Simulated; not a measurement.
# NbB2 (P6/mmm): phonon-mediated transition temperature, part 2 of 2

Each step names its level of theory.

So far, log mean phonon energy ħω_log (meV): step 2 (coupling and resistivity: the database cell, unrelaxed) 25.1.

## (3) Resistivity: PseudoDojo files

Another set of potentials is tried, at its own relaxed cell, which can differ from that of the runs before.

This step: DFT PBEsol, scalar-relativistic, plane waves, PseudoDojo norm-conserving pseudopotentials.

Contents of input.yaml:

```yaml
crystal:
  lattice:
    - [3.0944498677, 0.0, 0.0]
    - [-1.5472249338, 2.6798721962, 0.0]
    - [0.0, 0.0, 3.2968258518]
  atoms:
    - { symbol: Nb, position: [0.0, 0.0, 0.0] }
    - { symbol: B, position: [0.3333333333, 0.6666666667, 0.5] }
    - { symbol: B, position: [0.6666666667, 0.3333333333, 0.5] }
kpoints:
  mp_grid: { grid: [9, 9, 6] }
hamiltonian:
  xc: pbesol
  pseudopotentials: { kind: nc, accuracy: standard }
scf:
  occupations: { method: methfessel_paxton, width: 0.2 }
output:
  eigenvalues: true
phonons:
  method: dfpt
  qmesh: [3, 3, 2]
  temperatures: { t_max: 1000, t_step: 50 }
  qpath:
    path:
      - [[0.0, 0.0, 0.0], [0.5, 0.0, 0.0], [0.33333333, 0.33333333, 0.0], [0.0, 0.0, 0.0], [0.0, 0.0, 0.5], [0.5, 0.0, 0.5], [0.33333333, 0.33333333, 0.5], [0.0, 0.0, 0.5]]
      - [[0.5, 0.0, 0.5], [0.5, 0.0, 0.0]]
      - [[0.33333333, 0.33333333, 0.5], [0.33333333, 0.33333333, 0.0]]
    npoints: 10
  electrical_resistivity:
    mesh: [12, 12, 12]
    temperatures: [20.0, 50.0, 80.0, 100.0, 150.0, 200.0, 273.0, 300.0, 400.0, 500.0, 600.0, 800.0]
  superconductivity: { mesh: [12, 12, 12], eliashberg_equations: false }
```

Started as:

```
> dft run input.yaml --threads 8 --pin off --max-ram 16384MiB --backend cpu --events-out ev --progress --plain --runs-dir out
```

Numbers of over 12 decimals in the logs are rounded to 6 here.

What it wrote:

```text
[...]
Crystal: 3 atoms, lattice volume = 27.340 Å³
Basis set: ecut = 1115.666836 eV, 2291 PW (Γ), exchange–correlation on 72×72×72 points (8 copies of the dense FFT grid, shifted against one another)
Bands: 14, of which v1, the nominal top of the filled ones, is band 10 counted from 1 (9 counted from 0)
Symmetry: 24 space group operations
k-points: 48 of 486
[...]
SCF iter   1: F=—  HF=-1858.637758 eV  |F-HF|=—  |Δ(HF+E_count)|=         —  Δρ=1.31e-1  dr2=8.87e0  ethr=3.10e-3  ⟨swp⟩=6.0  Hψ=4008  notcnv=0
[...]
SCF iter   9: F=-1856.116312 eV  HF=-1856.116312 eV  |F-HF|=3.18e-12  |Δ(HF+E_count)|=  3.45e-10  S|Δr|=    0.00e0  Δρ=2.85e-7  dr2=7.32e-12  ethr=1.00e-12  ⟨swp⟩=10.1  Hψ=5260  notcnv=0
SCF 1 converged in 9 iterations: F = -1856.116312 eV  dr2 = 7.32e-12
[...]
NSCF: frozen V_eff on 48 k-points
WARN: eigensolver did not converge in 6 slots of this pass, the one above among them; of largest residual over every band (k=4): 1 band(s) unlocked (lowest unlocked band 13, counted from 0; max residual 4.78e-4 eV among the unlocked bands, 4.78e-4 eV over every band); of lowest unlocked band (k=4): band 13
[...]
SCF iter   1: F=—  HF=-1858.637758 eV  |F-HF|=—  |Δ(HF+E_count)|=         —  Δρ=1.31e-1  dr2=8.87e0  ethr=3.10e-3  ⟨swp⟩=6.0  Hψ=4008  notcnv=0
[...]
SCF iter   9: F=-1856.116312 eV  HF=-1856.116312 eV  |F-HF|=2.96e-12  |Δ(HF+E_count)|=  3.45e-10  S|Δr|=    0.00e0  Δρ=2.85e-7  dr2=7.37e-12  ethr=1.00e-12  ⟨swp⟩=3.0  Hψ=2841  notcnv=0
SCF 2 converged in 9 iterations: F = -1856.116312 eV  dr2 = 7.37e-12
[...]
SCF converged after 9 iterations
[...]
Free energy (F): -1856.116312 eV
[...]
Internal energy: -1856.112427 eV  (E = F + TS)
E sigma→0 (E₀):  -1856.115341 eV
Entropy (-TS):   -0.003885 eV (-1.295 meV/atom)
Fermi energy:    18.721264 eV
[...]
--- Band table (eV; the first three rows and the last of 48) ---
  k-point 0: bands = [... 6 lower, 14.3583, 14.4021, 15.6149, 20.0322, 20.0322, 21.9594, 21.9594, 23.0455]
  k-point 1: bands = [... 6 lower, 14.6746, 14.6746, 16.7657, 18.7534, 18.7534, 21.0355, 21.0355, 23.0935]
  k-point 2: bands = [... 6 lower, 15.5989, 15.5989, 17.4081, 17.4081, 18.4558, 19.1302, 19.1302, 23.0277]
  k-point 47: bands = [... 6 lower, 12.5481, 14.3853, 14.3853, 21.0388, 23.4752, 23.4752, 23.9016, 23.9016]
[...]
ASR residual: 2.612e-4 → 0.000e0 eV/Å²; symmetrization residual: 3.449e-7 eV/Å²
  ASR residual per site (eV/Å²): 2.61e-4 7.27e-5 7.27e-5
  Γ frequencies (cm⁻¹): 0.00 0.00 0.00 363.16 363.16 476.81 528.27 705.84 705.84
--- Phonons (arbitrary-q DFPT): 6 irreducible q on the 3×3×2 mesh ---
[...]
interpolated dispersion: 93 rows × 9 modes
[...]
--- Electrical resistivity: potentials and phonons of a 3×3×2 supercell ---
[...]
at the Fermi level of each mesh (of a tensor a third of its trace):
[...]
12×12×12                     0.5125              7.7912    0.9243    0.8796          24.092
          6×6×6                     0.5580              7.0012    1.0833    1.0509          22.044
          3×3×3                     0.7138              6.5629    1.2260    1.2691          22.734
  resistivity on the deck's mesh, µΩ·cm:
[...]
20.00     3.7493e-3              no     4.3955e-3     4.3955e-3     2.4571e-3       2.4667e-2         5.0280e-3
     50.00     3.5349e-1              no     3.7892e-1     3.7892e-1     3.0263e-1       6.3332e-1         3.9736e-1
     80.00      1.4374e0              no      1.5250e0      1.5250e0      1.2622e0        1.9297e0          1.5423e0
    100.00      2.3730e0              no      2.5175e0      2.5175e0      2.0841e0        2.9429e0          2.5141e0
    150.00      4.9625e0              no      5.2749e0      5.2749e0      4.3375e0        5.6841e0          5.1794e0
    200.00      7.7499e0              no      8.2500e0      8.2500e0      6.7498e0        8.6103e0          8.0335e0
    273.00      1.1993e1              no      1.2787e1      1.2787e1      1.0406e1        1.3030e1          1.2372e1
    300.00      1.3578e1              no      1.4483e1      1.4483e1      1.1767e1        1.4676e1          1.3992e1
    400.00      1.9393e1              no      2.0713e1      2.0713e1      1.6754e1        2.0727e1          1.9944e1
    500.00      2.5066e1              no      2.6793e1      2.6793e1      2.1611e1        2.6667e1          2.5755e1
    600.00      3.0591e1              no      3.2715e1      3.2715e1      2.6343e1        3.2501e1          3.1419e1
    800.00      4.1269e1              no      4.4151e1      4.4151e1      3.5504e1        4.3956e1          4.2376e1
[...]
vibrations of 18 cells: unjudged by the run; compare a larger repeat
[...]
--- Superconductivity: potentials and phonons of a 3×3×2 supercell ---
[...]
mesh         λ    ħω_log (meV)  μ* declared at (meV)
       12×12×12    0.9243          24.092               39.405
          6×6×6    1.0833          22.044               37.433
          3×3×3    1.2260          22.734               33.320
  λ by the species' shares of the modes' patterns: Nb 0.7011, B 0.2232
[...]
0.08     19.003        20.454             -             -             -             -              -
      0.10     17.146        18.322             -             -             -             -              -
      0.12     15.336        16.286             -             -             -             -              -
      0.13     14.450        15.305             -             -             -             -              -
      0.14     13.580        14.347             -             -             -             -              -
      0.16     11.890        12.504             -             -             -             -              -
      0.20      8.746         9.131             -             -             -             -              -
[...]
vibrations of 18 cells: unjudged by the run; compare a larger repeat
[...]
```

Elapsed: 1.8 min, on 8 threads of Arm Neoverse V2, shared host; peak memory 1 GiB; 13 min of CPU time.

Numbers from this step:

| Property | Result |
| --- | --- |
| volume per atom | 9.113 Å³ |
| zero point energy | 0.2599 eV/cell |
| highest frequency, solved or plainly interpolated | 828.4 cm⁻¹ |
| Debye temperature (second moment) | 963 K |
| resistivity at 300 K | 13.58 μΩ cm, mean of the axes |
| coupling constant λ | 0.9243 |
| density of states at the Fermi level | 0.5125 states/eV a spin and cell |
| log mean phonon energy ħω_log | 24.09 meV |
| transport coupling constant λ_tr | 0.8478, 0.8478, 0.9433 (xx, yy, zz) |
| Drude plasma energy | 7.382, 7.382, 8.551 eV (xx, yy, zz) |
| resistivity times mean free path | 7.8, 7.8, 5.608 × 10⁻¹⁶ Ω m² (xx, yy, zz) |
| second-moment phonon energy ħω₂ | 39.41 meV |

Transition temperatures:

| μ* | McMillan Tc (K) | Allen–Dynes Tc (K) |
| --- | --- | --- |
| 0.08 | 19 | 20.5 |
| 0.1 | 17.1 | 18.3 |
| 0.12 | 15.3 | 16.3 |
| 0.13 | 14.5 | 15.3 |
| 0.14 | 13.6 | 14.3 |
| 0.16 | 11.9 | 12.5 |
| 0.2 | 8.75 | 9.13 |

## (4) Resistivity: finite displacements

Finite displacements in a supercell are the other road to force constants and couplings; here with the base functional.

This step: DFT PBEsol, scalar-relativistic, plane waves, PAW.

Edit input.yaml of step 3 so:

```diff
@@ -2,5 +2,5 @@
   lattice:
-    - [3.0944498677, 0.0, 0.0]
-    - [-1.5472249338, 2.6798721962, 0.0]
-    - [0.0, 0.0, 3.2968258518]
+    - [3.0924083099, 0.0, 0.0]
+    - [-1.546204155, 2.6781041553, 0.0]
+    - [0.0, 0.0, 3.2952782237]
   atoms:
@@ -13,3 +13,2 @@
   xc: pbesol
-  pseudopotentials: { kind: nc, accuracy: standard }
 scf:
@@ -19,4 +18,4 @@
 phonons:
-  method: dfpt
-  qmesh: [3, 3, 2]
+  method: fd
+  supercell: [3, 3, 2]
   temperatures: { t_max: 1000, t_step: 50 }
```

What it wrote:

```text
[...]
Crystal: 54 atoms, lattice volume = 491.235 Å³
Basis set: ecut = 420 eV, 9527 PW (Γ), exchange–correlation on 128×128×90 points (8 copies of the dense FFT grid, shifted against one another)
Bands: 252, of which v1, the nominal top of the filled ones, is band 171 counted from 1 (170 counted from 0)
Symmetry: 432 space group operations
k-points: 6 of 27
[...]
SCF iter   1: F=—  HF=-86456.332558 eV  |F-HF|=—  |Δ(HF+E_count)|=         —  Δρ=6.92e-8  dr2=9.77e-12  ethr=1.00e-12  ⟨swp⟩=3.0  Hψ=3630  notcnv=0  defer=3
[...]
SCF iter   2: F=-86456.332558 eV  HF=-86456.332558 eV  |F-HF|=2.91e-11  |Δ(HF+E_count)|=  2.91e-11  S|Δr|=    0.00e0  Δρ=3.67e-8  dr2=2.70e-12  ethr=1.00e-12  ⟨swp⟩=7.8  Hψ=4099  notcnv=0
SCF 1 converged in 2 iterations: F = -86456.332558 eV  dr2 = 2.70e-12
[...]
Symmetry: 2 space group operations
k-points: 10 of 27 (time reversal used)
iter 1 solved again at ethr=1.94e-8 eV; its pass at ethr=3.10e-3 eV (dr2=6.63e-5 eV) is discarded
[...]
SCF iter   7: F=-86456.332515 eV  HF=-86456.332515 eV  |F-HF|=0.00e0  |Δ(HF+E_count)|=    0.00e0  S|Δr|=    0.00e0  Δρ=1.91e-8  dr2=4.32e-12  ethr=1.00e-12  ⟨swp⟩=4.0  Hψ=8817  notcnv=0
SCF 2 converged in 7 iterations: F = -86456.332515 eV  dr2 = 4.32e-12
[...]
SCF iter   7: F=-86456.332510 eV  HF=-86456.332510 eV  |F-HF|=1.46e-11  |Δ(HF+E_count)|=    0.00e0  S|Δr|=    0.00e0  Δρ=3.93e-9  dr2=2.28e-13  ethr=1.00e-12  ⟨swp⟩=4.0  Hψ=7038  notcnv=0
SCF 3 converged in 7 iterations: F = -86456.332510 eV  dr2 = 2.28e-13
[...]
SCF iter   4: F=-86456.332511 eV  HF=-86456.332511 eV  |F-HF|=0.00e0  |Δ(HF+E_count)|=    0.00e0  S|Δr|=    0.00e0  Δρ=4.72e-8  dr2=5.90e-12  ethr=1.00e-12  ⟨swp⟩=4.2  Hψ=7070  notcnv=0
SCF 4 converged in 4 iterations: F = -86456.332511 eV  dr2 = 5.90e-12
[...]
Crystal: 3 atoms, lattice volume = 27.291 Å³
Basis set: ecut = 420 eV, 551 PW (Γ), exchange–correlation on 48×48×48 points (8 copies of the dense FFT grid, shifted against one another)
Bands: 14, of which v1, the nominal top of the filled ones, is band 10 counted from 1 (9 counted from 0)
Symmetry: 24 space group operations
k-points: 48 of 486
[...]
SCF iter   1: F=—  HF=-4803.132708 eV  |F-HF|=—  |Δ(HF+E_count)|=         —  Δρ=5.24e-3  dr2=1.15e-2  ethr=1.77e-3  ⟨swp⟩=5.1  Hψ=3381  notcnv=0
[...]
SCF iter   8: F=-4803.129587 eV  HF=-4803.129587 eV  |F-HF|=1.82e-12  |Δ(HF+E_count)|=  2.91e-11  S|Δr|=    0.00e0  Δρ=6.22e-8  dr2=3.51e-13  ethr=1.00e-12  ⟨swp⟩=2.0  Hψ=1321  notcnv=0
SCF 5 converged in 8 iterations: F = -4803.129587 eV  dr2 = 3.51e-13
[...]
SCF converged after 2 iterations
[...]
Free energy (F): -86456.332558 eV
[...]
Internal energy: -86456.261828 eV  (E = F + TS)
E sigma→0 (E₀):  -86456.314875 eV
Entropy (-TS):   -0.070730 eV (-1.310 meV/atom)
Fermi energy:    18.619662 eV
[...]
--- Band table (eV; the first three rows and the last of 6) ---
  k-point 0: bands = [... 167 lower, 18.6865, 18.6865, 19.2091, 19.2091, 19.2091, 19.2091, 19.2091, 19.2091, ... 77 higher]
  k-point 1: bands = [... 167 lower, 19.0270, 19.1791, 19.1791, 19.1791, 19.1791, 19.1791, 19.1791, 19.2606, ... 77 higher]
  k-point 2: bands = [... 167 lower, 18.4521, 18.5682, 18.5682, 18.7210, 18.7555, 19.0217, 19.0264, 19.0264, ... 77 higher]
  k-point 5: bands = [... 167 lower, 17.5565, 17.5850, 17.5850, 17.5850, 18.9002, 18.9002, 18.9002, 19.2818, ... 77 higher]
--- Phonons: 3 displaced members + reference (amplitude 0.0025 Å, Σ member SCF iterations 18) ---
  symmetry images taken by strict's conditions (phonons.symmetry_images: auto; settled by the scattering of the electrons by the phonons, which is asked for)
  ASR residual: 1.807e-4 → 0.000e0 eV/Å²; symmetrization residual: 7.946e-5 eV/Å²
  largest component of a force at the reference: 1.1e-17 eV/Å
  ASR residual per site (eV/Å²): 1.52e-4 1.81e-4 1.81e-4
  Γ frequencies (cm⁻¹): 0.00 0.00 0.00 363.77 363.77 476.04 527.99 701.10 701.10
[...]
--- Electrical resistivity: potentials and phonons of a 3×3×2 supercell ---
[...]
at the Fermi level of each mesh (of a tensor a third of its trace):
[...]
12×12×12                     0.5126              7.8012    0.9271    0.8818          24.165
          6×6×6                     0.5582              7.0128    1.0852    1.0521          22.142
          3×3×3                     0.7104              6.5739    1.2245    1.2660          22.778
  resistivity on the deck's mesh, µΩ·cm:
[...]
20.00     3.7179e-3              no     4.3570e-3     4.3570e-3     2.4397e-3       2.4337e-2         4.9729e-3
     50.00     3.5206e-1              no     3.7743e-1     3.7743e-1     3.0131e-1       6.3036e-1         3.9554e-1
     80.00      1.4329e0              no      1.5204e0      1.5204e0      1.2579e0        1.9229e0          1.5372e0
    100.00      2.3666e0              no      2.5110e0      2.5110e0      2.0778e0        2.9337e0          2.5070e0
    150.00      4.9525e0              no      5.2652e0      5.2652e0      4.3272e0        5.6705e0          5.1689e0
    200.00      7.7390e0              no      8.2399e0      8.2399e0      6.7372e0        8.5947e0          8.0222e0
    273.00      1.1984e1              no      1.2780e1      1.2780e1      1.0392e1        1.3014e1          1.2363e1
    300.00      1.3569e1              no      1.4477e1      1.4477e1      1.1753e1        1.4660e1          1.3984e1
    400.00      1.9389e1              no      2.0714e1      2.0714e1      1.6739e1        2.0711e1          1.9940e1
    500.00      2.5065e1              no      2.6799e1      2.6799e1      2.1596e1        2.6652e1          2.5755e1
    600.00      3.0592e1              no      3.2725e1      3.2725e1      2.6327e1        3.2485e1          3.1422e1
    800.00      4.1274e1              no      4.4168e1      4.4168e1      3.5485e1        4.3939e1          4.2384e1
[...]
vibrations of 18 cells: unjudged by the run; compare a larger repeat
[...]
--- Superconductivity: potentials and phonons of a 3×3×2 supercell ---
[...]
mesh         λ    ħω_log (meV)  μ* declared at (meV)
       12×12×12    0.9271          24.165               39.472
          6×6×6    1.0852          22.142               37.522
          3×3×3    1.2245          22.778               33.377
  λ by the species' shares of the modes' patterns: Nb 0.7018, B 0.2253
[...]
0.08     19.147        20.616             -             -             -             -              -
      0.10     17.284        18.474             -             -             -             -              -
      0.12     15.466        16.429             -             -             -             -              -
      0.13     14.577        15.443             -             -             -             -              -
      0.14     13.703        14.480             -             -             -             -              -
      0.16     12.005        12.628             -             -             -             -              -
      0.20      8.844         9.235             -             -             -             -              -
[...]
vibrations of 18 cells: unjudged by the run; compare a larger repeat
[...]
```

Elapsed: 67 s, on 8 threads; peak memory 4.7 GiB; 8.2 min of CPU time.

This step gave:

```
volume per atom                                   : 9.097 Å³
zero point energy                                 : 0.2594 eV/cell
highest frequency, solved or plainly interpolated : 824.4 cm⁻¹
Debye temperature (second moment)                 : 961 K
resistivity at 300 K                              : 13.57 μΩ cm, mean of the axes
coupling constant λ                               : 0.9271
density of states at the Fermi level              : 0.5126 states/eV a spin and cell
log mean phonon energy ħω_log                     : 24.16 meV
transport coupling constant λ_tr                  : 0.8499, 0.8499, 0.9457 (xx, yy, zz)
Drude plasma energy                               : 7.39, 7.39, 8.565 eV (xx, yy, zz)
resistivity times mean free path                  : 7.789, 7.789, 5.592 × 10⁻¹⁶ Ω m² (xx, yy, zz)
second-moment phonon energy ħω₂                   : 39.47 meV
```

Transition temperatures:

| μ* | McMillan Tc (K) | Allen–Dynes Tc (K) |
| --- | --- | --- |
| 0.08 | 19.1 | 20.6 |
| 0.1 | 17.3 | 18.5 |
| 0.12 | 15.5 | 16.4 |
| 0.13 | 14.6 | 15.4 |
| 0.14 | 13.7 | 14.5 |
| 0.16 | 12 | 12.6 |
| 0.2 | 8.84 | 9.24 |

The Eliashberg function α²F has structure finer than the step of the table below, so its rows give means over 5 meV, whole bins alone (the curve runs from 0.399 to 102 meV). Peaks (meV: height): α²F 17.2: 0.467, 20.4: 0.616, 29.1: 0.622, 61.9: 0.578, 65.9: 0.398, 96.2: 0.568; α²F tr 20.4: 0.538, 29.1: 0.707, 61.9: 0.664, 96.2: 0.583.

Table of Eliashberg function α²F by phonon energy; means over each step:

| phonon energy (meV) | α²F | α²F tr |
| --- | --- | --- |
| 5 | 0.00609 | 0.00414 |
| 10 | 0.119 | 0.0962 |
| 15 | 0.253 | 0.233 |
| 20 | 0.432 | 0.399 |
| 25 | 0.301 | 0.279 |
| 30 | 0.235 | 0.264 |
| 35 | 0 | 0 |
| 40 | 0 | 0 |
| 45 | 0.00675 | 0.00290 |
| 50 | 0.0436 | 0.0367 |
| 55 | 0.0684 | 0.0696 |
| 60 | 0.281 | 0.317 |
| 65 | 0.350 | 0.373 |
| 70 | 0.130 | 0.136 |
| 75 | 0.0366 | 0.0345 |
| 80 | 0.0504 | 0.0527 |
| 85 | 0.0545 | 0.0619 |
| 90 | 0.112 | 0.106 |
| 95 | 0.374 | 0.382 |

The Eliashberg function α²F has structure finer than the step of the table below, so its rows give means over 5 meV, whole bins alone (the curve runs from 0.399 to 102 meV). Peaks (meV: height): α²F 17.2: 0.467, 20.4: 0.616, 29.1: 0.622, 61.9: 0.578, 65.9: 0.398, 96.2: 0.568; Nb 17.2: 0.460, 20.4: 0.600, 29.1: 0.607; B 61.9: 0.557, 65.9: 0.395, 96.2: 0.567.

Eliashberg function α²F against phonon energy; means over each step:

| phonon energy (meV) | α²F | Nb | B |
| --- | --- | --- | --- |
| 5 | 0.00609 | 0.00601 | 8.2e-5 |
| 10 | 0.119 | 0.117 | 0.00155 |
| 15 | 0.253 | 0.248 | 0.00523 |
| 20 | 0.432 | 0.422 | 0.0104 |
| 25 | 0.301 | 0.297 | 0.00449 |
| 30 | 0.235 | 0.230 | 0.00543 |
| 35 | 0 | 0 | 0 |
| 40 | 0 | 0 | 0 |
| 45 | 0.00675 | 0.00102 | 0.00574 |
| 50 | 0.0436 | 0.00358 | 0.0400 |
| 55 | 0.0684 | 0.00264 | 0.0657 |
| 60 | 0.281 | 0.00911 | 0.272 |
| 65 | 0.350 | 0.00716 | 0.343 |
| 70 | 0.130 | 7.2e-4 | 0.129 |
| 75 | 0.0366 | 2.4e-4 | 0.0363 |
| 80 | 0.0504 | 1.8e-4 | 0.0502 |
| 85 | 0.0545 | 1.2e-4 | 0.0543 |
| 90 | 0.112 | 2.2e-4 | 0.112 |
| 95 | 0.374 | 7.6e-4 | 0.373 |

## (5) Summary of results

| Item | Value |
| --- | --- |
| meshes | supercell 3×3×2, k 9×9×6, scattering 12×12×12 |
| coupling constant λ | 0.927 |
| log mean phonon energy ħω_log | 24.2 meV |
| Allen–Dynes Tc at μ* = 0.1 | 18.5 K |
| Allen–Dynes Tc at μ* = 0.13 | 15.4 K |

**Reading.** In the last run (PBEsol, finite displacements, supercell 3×3×2, k 9×9×6, scattering 12×12×12), with λ = 0.93 and ħω_log = 24.2 meV, Tc at μ* = 0.13 is 15 K by McMillan's formula and 15 K by Allen and Dynes's. Raising μ* from 0.10 to 0.16 lowers the Allen–Dynes value from 18 to 13 K. By the run's own test λ is not converged in the fine mesh: it moves by 17 % between the two finest. The run's transport test calls it not converged in the mesh; ρ(300 K) moves by 73 % in the component that moves most. These meshes are coarse. Over the runs, λ takes the values 0.854, 0.924 and 0.927, in the order shown. μ* is a typed number, phonons are harmonic, and spin fluctuations are left out; at μ* = 0.13 McMillan's formula turns 1 % in λ into about 1.9 % in Tc.

[Logs are printed without paths, hosts, clocks, repeated set-up lines and the standing remarks that a program may print on its own settings, such as how far it seeks lower states.]

[Hosts, paths, dates, database ids (printed as entryN), source tags and the programs' standing remarks are cut or masked in the printed files.]
